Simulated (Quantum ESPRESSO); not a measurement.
# BP (P6_3mc): phonons by level of theory, part 3 of 5

Aim: how far do the phonons of BP (P6_3mc) hang on the functional and the potentials?

Quantum ESPRESSO 7.5; DFT LDA, scalar-relativistic, plane waves, PseudoDojo norm-conserving pseudopotentials.

So far, highest optical zone-centre mode (no LO-TO term) (cm⁻¹): step 6 (modes with the sum rule) 818.

## (8) The LO-TO splitting (0 0 1)

dynmat.in

```
&input
   fildyn = 'g.dyn'
   asr = 'crystal'
   fileig = 'dynmat.eig'
   q(1) = 0.0
   q(2) = 0.0
   q(3) = 1.0
/
```

On the command line:

```bash
$ dynmat.x -in dynmat.in > dynmat.out
```

Log:

```text
[banners, grids, parts of the stress and lines that vanish by symmetry left out]
[banner, memory and clock lines left out]
Program DYNMAT v.7.5

     Reading Dynamical Matrix from file g.dyn
     ...Force constants read
     ...epsilon and Z* read
     Acoustic Sum Rule: || Z*(ASR) - Z*(orig)|| =    4.892759E-02
     Acoustic Sum Rule: ||dyn(ASR) - dyn(orig)||=    3.609941E-06

     Polarizability (A^3 units)
     multiply by 0.267666 for Clausius-Mossotti correction
        29.126617   -0.000000    0.000000
        -0.000000   29.126617   -0.000000
         0.000000   -0.000000   30.270358

     IR activities are in (D/A)^2/amu units

# mode   [cm-1]    [THz]      IR
    1     -0.00   -0.0000    0.0000
    2     -0.00   -0.0000    0.0000
[...]
11    818.14   24.5273    2.5327
   12    818.14   24.5273    2.5327

[end of the log left out, with the tail of the file of modes that dynmat.x writes under the same name]
```

Run time: 0.47 s. Hardware: 1 thread of Arm Neoverse V2, shared host.

Read from the output:

```yaml
highest_mode_moved_by_the_lo_to_term: 815.3 cm⁻¹
```

Zone-centre frequencies as printed; negative means imaginary. Modes:

| mode | frequency (cm⁻¹) |
| --- | --- |
| 1 | 0 |
| 2 | 0 |
| 3 | 0 |
| 4 | 214 |
| 5 | 214 |
| 6 | 519.7 |
| 7 | 775.4 |
| 8 | 780.1 |
| 9 | 780.1 |
| 10 | 815.3 |
| 11 | 818.1 |
| 12 | 818.1 |

The field moves one mode, from 807 to 815 cm⁻¹; the others stay.

## (9) Modes along a direction of q (1 1 1)

dynmat.in

```
&input
   fildyn = 'g.dyn'
   asr = 'crystal'
   fileig = 'dynmat.eig'
   q(1) = 1.0
   q(2) = 1.0
   q(3) = 1.0
/
```

On the command line:

```bash
$ dynmat.x -in dynmat.in > dynmat.out
```

Log:

```text
[banners, grids, parts of the stress and lines that vanish by symmetry left out]
[banner, memory and clock lines left out]
Program DYNMAT v.7.5

     Reading Dynamical Matrix from file g.dyn
     ...Force constants read
     ...epsilon and Z* read
     Acoustic Sum Rule: || Z*(ASR) - Z*(orig)|| =    4.892759E-02
     Acoustic Sum Rule: ||dyn(ASR) - dyn(orig)||=    3.609941E-06

     Polarizability (A^3 units)
     multiply by 0.267666 for Clausius-Mossotti correction
        29.126617   -0.000000    0.000000
        -0.000000   29.126617   -0.000000
         0.000000   -0.000000   30.270358

     IR activities are in (D/A)^2/amu units

# mode   [cm-1]    [THz]      IR
    1     -0.00   -0.0000    0.0000
    2      0.00    0.0000    0.0000
[...]
11    818.14   24.5273    2.5327
   12    824.41   24.7151    2.5367

[end of the log left out, with the tail of the file of modes that dynmat.x writes under the same name]
```

The job ended after 0.47 s (1 thread).

This step gave:

- highest mode moved by the LO-TO term: 824.4 cm⁻¹

Zone-centre frequencies as printed; negative means imaginary. Modes:

| mode | frequency (cm⁻¹) |
| --- | --- |
| 1 | 0 |
| 2 | 0 |
| 3 | 0 |
| 4 | 214 |
| 5 | 214 |
| 6 | 519.7 |
| 7 | 775.4 |
| 8 | 780.1 |
| 9 | 780.1 |
| 10 | 809 |
| 11 | 818.1 |
| 12 | 824.4 |

The field moves 2 modes; the highest of them now lies at 824 cm⁻¹, where the highest that moved away lay at 818.

## (10) Relaxing the cell and atoms, Wu-Cohen GGA, GBRV ultrasoft

Each level has its own equilibrium cell, and frequencies belong to that cell.

The potential files change with the level, under the same file names as before; they were made for another functional, which input_dft overrides.

This step: DFT Wu-Cohen GGA, scalar-relativistic, plane waves, GBRV ultrasoft pseudopotentials (Quantum ESPRESSO 7.5).

relax.in

```
&control
   calculation = 'vc-relax'
   prefix = 'x'
   outdir = './tmp'
   pseudo_dir = './pseudo'
   tprnfor = .true.
   tstress = .true.
   forc_conv_thr = 2.0d-05
   etot_conv_thr = 1.0d-07
   nstep = 40
/
&system
   ibrav = 4
   celldm(1) = 5.96410117
   celldm(3) = 1.65936338
   nat = 4
   ntyp = 2
   ecutwfc = 48
   ecutrho = 288.0
   input_dft = 'wc'
   occupations = 'fixed'
   nbnd = 10
/
&electrons
   conv_thr = 1.0d-11
   mixing_beta = 0.7
   electron_maxstep = 100
/
&ions
/
&cell
   press_conv_thr = 0.2
/
ATOMIC_SPECIES
 B      10.8100  B.upf
 P      30.9738  P.upf
ATOMIC_POSITIONS crystal
 B      0.666666667   0.333333333   0.500458734
 B      0.333333333   0.666666667   0.000458734
 P      0.666666667   0.333333333   0.874541266
 P      0.333333333   0.666666667   0.374541266
K_POINTS automatic
 9 9 6 0 0 0
```

On the command line:

```bash
$ OMP_NUM_THREADS=1 mpirun -n 8 pw.x -nk 8 -in relax.in > relax.out
```

Log:

```text
[banners, grids, parts of the stress and lines that vanish by symmetry left out]
[banner, memory and clock lines left out]
Program PWSCF v.7.5

[...]
Exchange-correlation= WC
                           (   1   4  11   4   0   0   0)
[...]
kinetic-energy cutoff     =      48.0000  Ry
     charge density cutoff     =     288.0000  Ry
     scf convergence threshold =      1.0E-11
[...]
energy convergence thresh.=      1.0E-07
     force convergence thresh. =      2.0E-05
     press convergence thresh. =      2.0E-01
     Exchange-correlation= WC
                           (   1   4  11   4   0   0   0)
[...]
12 Sym. Ops. (no inversion) found ( 6 have fractional translation)
[...]
number of k points=    48
[...]
End of self-consistent calculation
[...]
highest occupied, lowest unoccupied level (ev):     9.9570   10.7099
[...]
(   1   4  11   4   0   0   0)
[...]
12 Sym. Ops. (no inversion) found ( 6 have fractional translation)
[...]
number of k points=    48
[...]
c_bands:  2 eigenvalues not converged
     c_bands:  1 eigenvalues not converged
[...]
End of self-consistent calculation
[...]
highest occupied, lowest unoccupied level (ev):     9.6244   10.4789
!    total energy              =     -43.85304305 Ry
[...]
convergence has been achieved in  12 iterations
[...]
atom    1 type  1   force =     0.00000000    0.00000000   -0.00000291
     atom    2 type  1   force =    -0.00000000   -0.00000000   -0.00000291
     atom    3 type  2   force =    -0.00000000   -0.00000000    0.00000291
     atom    4 type  2   force =    -0.00000000   -0.00000000    0.00000291
     Total force =     0.000006     Total SCF correction =     0.000000
[...]
total   stress  (Ry/bohr**3)                   (kbar)     P=       -0.07
[...]
XML data file, charge density, pseudopotentials, collected wavefunctions
```

Wall time 16 s (8 MPI ranks); 2.2 min of CPU time.

Relaxation path:

| step | energy less that of the first step (eV) | largest force (eV/Å) | pressure (GPa) | volume (Å³) |
| --- | --- | --- | --- | --- |
| 1 | 0.0000 | 0.0116 | 4.11 | 45.18 |
| 2 | -0.0132 | 0.0101 | 0.39 | 46.13 |
| 3 | -0.0133 | 0.0029 | 0.01 | 46.23 |
| 4 | -0.0133 | 0.0012 | 0.00 | 46.24 |
| 5 | -0.0133 | 0.0001 | 0.00 | 46.24 |
| 6 | -0.0136 | 0.0001 | -0.01 | 46.24 |

| conventional cell, symmetrised | before | after | change |
| --- | --- | --- | --- |
| a (Å) | 3.156 | 3.181 | +0.8 % |
| b (Å) | 3.156 | 3.181 | +0.8 % |
| c (Å) | 5.237 | 5.277 | +0.8 % |
| volume (Å³/atom) | 11.29 | 11.56 | +2.3 % |

Final coordinates:

```xyz
4
Lattice="3.1808 0.0000 0.0000 -1.5904 2.7546 0.0000 0.0000 0.0000 5.2769" Properties=species:S:1:pos:R:3 pbc="T T T"
B     1.5904    0.9182    2.6408
B     0.0000    1.8364    0.0023
P     1.5904    0.9182    4.6150
P     0.0000    1.8364    1.9765
```

Read from the output:

| Item | Value |
| --- | --- |
| volume per atom | 11.56 Å³ |
| pressure | -0.007333 GPa |
| gap on the k-mesh | 0.8545 eV |

The volume changes by +2.3 % from the cell with which this run began.

## (11) Ground state, Wu-Cohen GGA, GBRV ultrasoft

scf.in

```
&control
   calculation = 'scf'
   prefix = 'x'
   outdir = './tmp'
   pseudo_dir = './pseudo'
   tprnfor = .true.
   tstress = .true.
/
&system
   ibrav = 4
   celldm(1) = 6.01080729
   celldm(3) = 1.65900829
   nat = 4
   ntyp = 2
   ecutwfc = 40.0
   ecutrho = 240.0
   input_dft = 'wc'
   occupations = 'fixed'
   nbnd = 10
/
&electrons
   conv_thr = 1.0d-12
   mixing_beta = 0.7
   electron_maxstep = 100
/
ATOMIC_SPECIES
 B      10.8100  B.upf
 P      30.9738  P.upf
ATOMIC_POSITIONS crystal
 B      0.666666667   0.333333333   0.500439656
 B      0.333333333   0.666666667   0.000439656
 P      0.666666667   0.333333333   0.874560344
 P      0.333333333   0.666666667   0.374560344
K_POINTS automatic
 9 9 6 0 0 0
```

On the command line:

```bash
$ OMP_NUM_THREADS=1 mpirun -n 8 pw.x -nk 8 -in scf.in > scf.out
```

Log:

```text
[banners, grids, parts of the stress and lines that vanish by symmetry left out]
[banner, memory and clock lines left out]
Program PWSCF v.7.5

[...]
Exchange-correlation= WC
                           (   1   4  11   4   0   0   0)
[...]
kinetic-energy cutoff     =      40.0000  Ry
     charge density cutoff     =     240.0000  Ry
     scf convergence threshold =      1.0E-12
[...]
Exchange-correlation= WC
                           (   1   4  11   4   0   0   0)
[...]
12 Sym. Ops. (no inversion) found ( 6 have fractional translation)
[...]
number of k points=    48
[...]
End of self-consistent calculation
[...]
highest occupied, lowest unoccupied level (ev):     9.6248   10.4791
!    total energy              =     -43.85288956 Ry
[...]
convergence has been achieved in  13 iterations
[...]
atom    1 type  1   force =     0.00000000   -0.00000000   -0.00001221
     atom    2 type  1   force =     0.00000000    0.00000000   -0.00001221
     atom    3 type  2   force =     0.00000000    0.00000000    0.00001221
     atom    4 type  2   force =     0.00000000    0.00000000    0.00001221
     Total force =     0.000024     Total SCF correction =     0.000000
[...]
total   stress  (Ry/bohr**3)                   (kbar)     P=        0.19
[...]
XML data file, charge density, pseudopotentials, collected wavefunctions
```

Run time: 3.3 s. Hardware: 8 MPI ranks; 25 s of CPU time.

Read from the output:

* pressure: 0.019 GPa
* gap on the k-mesh: 0.8543 eV

## (12) Zone-centre response, Wu-Cohen GGA, GBRV ultrasoft

It starts from a fresh copy of the ground state of step 11.

ph.in

```
phonons
&inputph
   prefix = 'x'
   outdir = './tmp'
   fildyn = 'g.dyn'
   tr2_ph = 1.0d-18
   epsil = .true.
/
0.000000000000 0.000000000000 0.000000000000
```

On the command line:

```bash
$ OMP_NUM_THREADS=1 mpirun -n 8 ph.x -nk 8 -in ph.in > ph.out
```

Log:

```text
[banners, grids, parts of the stress and lines that vanish by symmetry left out]
[banner, memory and clock lines left out]
Program PHONON v.7.5

[...]
Exchange-correlation= WC
                           (   1   4  11   4   0   0   0)
[...]
kinetic-energy cut-off    =      40.0000  Ry
     charge density cut-off    =     240.0000  Ry
     convergence threshold     =      1.0E-18
[...]
Exchange-correlation= WC
                           (   1   4  11   4   0   0   0)
[...]
q = (   0.0000000   0.0000000   0.0000000 )
     13 Sym.Ops. (with q -> -q+G )
     G cutoff =  219.6429  (  19639 G-vectors)     FFT grid: ( 30, 30, 50)
     G cutoff =  146.4286  (  10637 G-vectors)  smooth grid: ( 25, 25, 48)
     number of k points=    48
[...]
Mode symmetry, C_6v (6mm)  point group:
[...]
Dielectric constant
[...]
End of electric fields calculation
          Dielectric constant in cartesian axis
[...]
freq (    2) =       0.261469 [THz] =       8.721678 [cm-1]
     freq (    3) =       0.357813 [THz] =      11.935350 [cm-1]
     freq (    4) =       6.318976 [THz] =     210.778337 [cm-1]
     freq (    5) =       6.318976 [THz] =     210.778337 [cm-1]
     freq (    6) =      15.386420 [THz] =     513.235728 [cm-1]
     freq (    7) =      22.828169 [THz] =     761.465760 [cm-1]
     freq (    8) =      23.015351 [THz] =     767.709489 [cm-1]
     freq (    9) =      23.015351 [THz] =     767.709489 [cm-1]
     freq (   10) =      23.879553 [THz] =     796.536165 [cm-1]
     freq (   11) =      24.169325 [THz] =     806.201910 [cm-1]
     freq (   12) =      24.169325 [THz] =     806.201910 [cm-1]
[...]
Mode symmetry, C_6v (6mm)  point group:
     freq (   1-   2) =          8.7  [cm-1]   --> E_1             I+R
     freq (   3-   3) =         11.9  [cm-1]   --> A_1             I+R
     freq (   4-   5) =        210.8  [cm-1]   --> E_2             R
     freq (   6-   6) =        513.2  [cm-1]   --> B_1
     freq (   7-   7) =        761.5  [cm-1]   --> B_1
     freq (   8-   9) =        767.7  [cm-1]   --> E_2             R
     freq (  10-  10) =        796.5  [cm-1]   --> A_1             I+R
     freq (  11-  12) =        806.2  [cm-1]   --> E_1             I+R
```

Wall time 62 s (8 MPI ranks); 8.2 min of CPU time.

This step gave:

- miss of the charge sum rule: 0.07074 e
- largest acoustic frequency at the zone centre before the sum rule: 11.94 cm⁻¹
- highest optical zone-centre mode (no LO-TO term): 806.2 cm⁻¹
- lowest optical zone-centre mode: 210.8 cm⁻¹
- mean high-frequency dielectric constant: 9.373
- largest Born charge in size (third of the trace): 0.5995 e

Born charge (rows field, columns displacement), before the sum rule (e), principal values of the symmetric part by kind of site:

| atom | atoms with these values | low | middle | high | mean |
| --- | --- | --- | --- | --- | --- |
| B1 | 2 | -0.6043 | -0.6043 | -0.5900 | -0.5995 |
| P3 | 2 | 0.5689 | 0.5689 | 0.5905 | 0.5761 |

In full for B1:

```
-0.6043  0.0000  0.0000
 0.0000 -0.6043  0.0000
 0.0000  0.0000 -0.5900
```

The acoustic modes at Γ come out as far as 11.9 cm⁻¹ from zero, where they should vanish, a sizeable error of basis and grid; the Born charges miss their sum rule by 0.071 e, too much: mesh or cutoff is short for the field response.

## (13) Zone-centre analysis, Wu-Cohen GGA, GBRV ultrasoft

dynmat.in

```
&input
   fildyn = 'g.dyn'
   asr = 'crystal'
   fileig = 'dynmat.eig'
   lperm = .true.
/
```

On the command line:

```bash
$ dynmat.x -in dynmat.in > dynmat.out
```

Log:

```text
[banners, grids, parts of the stress and lines that vanish by symmetry left out]
[banner, memory and clock lines left out]
Program DYNMAT v.7.5

     Reading Dynamical Matrix from file g.dyn
     ...Force constants read
     ...epsilon and Z* read
     Acoustic Sum Rule: || Z*(ASR) - Z*(orig)|| =    5.002487E-02
     Acoustic Sum Rule: ||dyn(ASR) - dyn(orig)||=    6.015004E-04
     A direction for q was not specified:TO-LO splitting will be absent

     Polarizability (A^3 units)
     multiply by 0.263787 for Clausius-Mossotti correction
        30.388124    0.000000    0.000000
         0.000000   30.388124    0.000000
[...]
IR activities are in (D/A)^2/amu units

# mode   [cm-1]    [THz]      IR
    1      0.00    0.0000    0.0000
    2      0.00    0.0000    0.0000
[...]
11    806.16   24.1680    1.9814
   12    806.16   24.1680    1.9814

Electronic dielectric permittivity tensor (relative, adimensional)
[...]
... with zone-center polar mode contributions
[...]
-0.000000    9.399742    0.000000
         0.000000    0.000000    9.746139

[end of the log left out, with the tail of the file of modes that dynmat.x writes under the same name]
```

It took 0.47 s on 1 thread.

Read from the output:

* mean static dielectric constant: 9.515

Unit eigenvectors of the mass-weighted matrix after the sum rule; no LO-TO term. Modes at Γ, with each element's share of the kinetic energy:

| mode | frequency (cm⁻¹) | symmetry | B % | P % |
| --- | --- | --- | --- | --- |
| 1 | 0.0 | acoustic | 26 | 74 |
| 2 | 0.0 | acoustic | 26 | 74 |
| 3 | 0.0 | acoustic | 26 | 74 |
| 4 | 210.8 | E2 | 24 | 76 |
| 5 | 210.8 | E2 | 24 | 76 |
| 6 | 513.2 | B1 | 0 | 100 |
| 7 | 761.5 | B1 | 100 | 0 |
| 8 | 767.7 | E2 | 76 | 24 |
| 9 | 767.7 | E2 | 76 | 24 |
| 10 | 796.3 | A1 | 74 | 26 |
| 11 | 806.2 | E1 | 74 | 26 |
| 12 | 806.2 | E1 | 74 | 26 |

With Wu-Cohen GGA and GBRV ultrasoft the highest optical mode lies at 806 cm⁻¹, -1.5 % from the first level, in a cell 2.3 % larger.

(Continued in part 4 of 5.)

[Host names and launcher messages were left out of these logs when they were recorded.]

[Logs are printed without paths, hosts, clocks, repeated set-up lines and the standing remarks that a program may print on its own settings, such as how far it seeks lower states.]

[Hosts, paths, dates, database ids (printed as entryN), source tags and the programs' standing remarks are cut or masked in the printed files.]
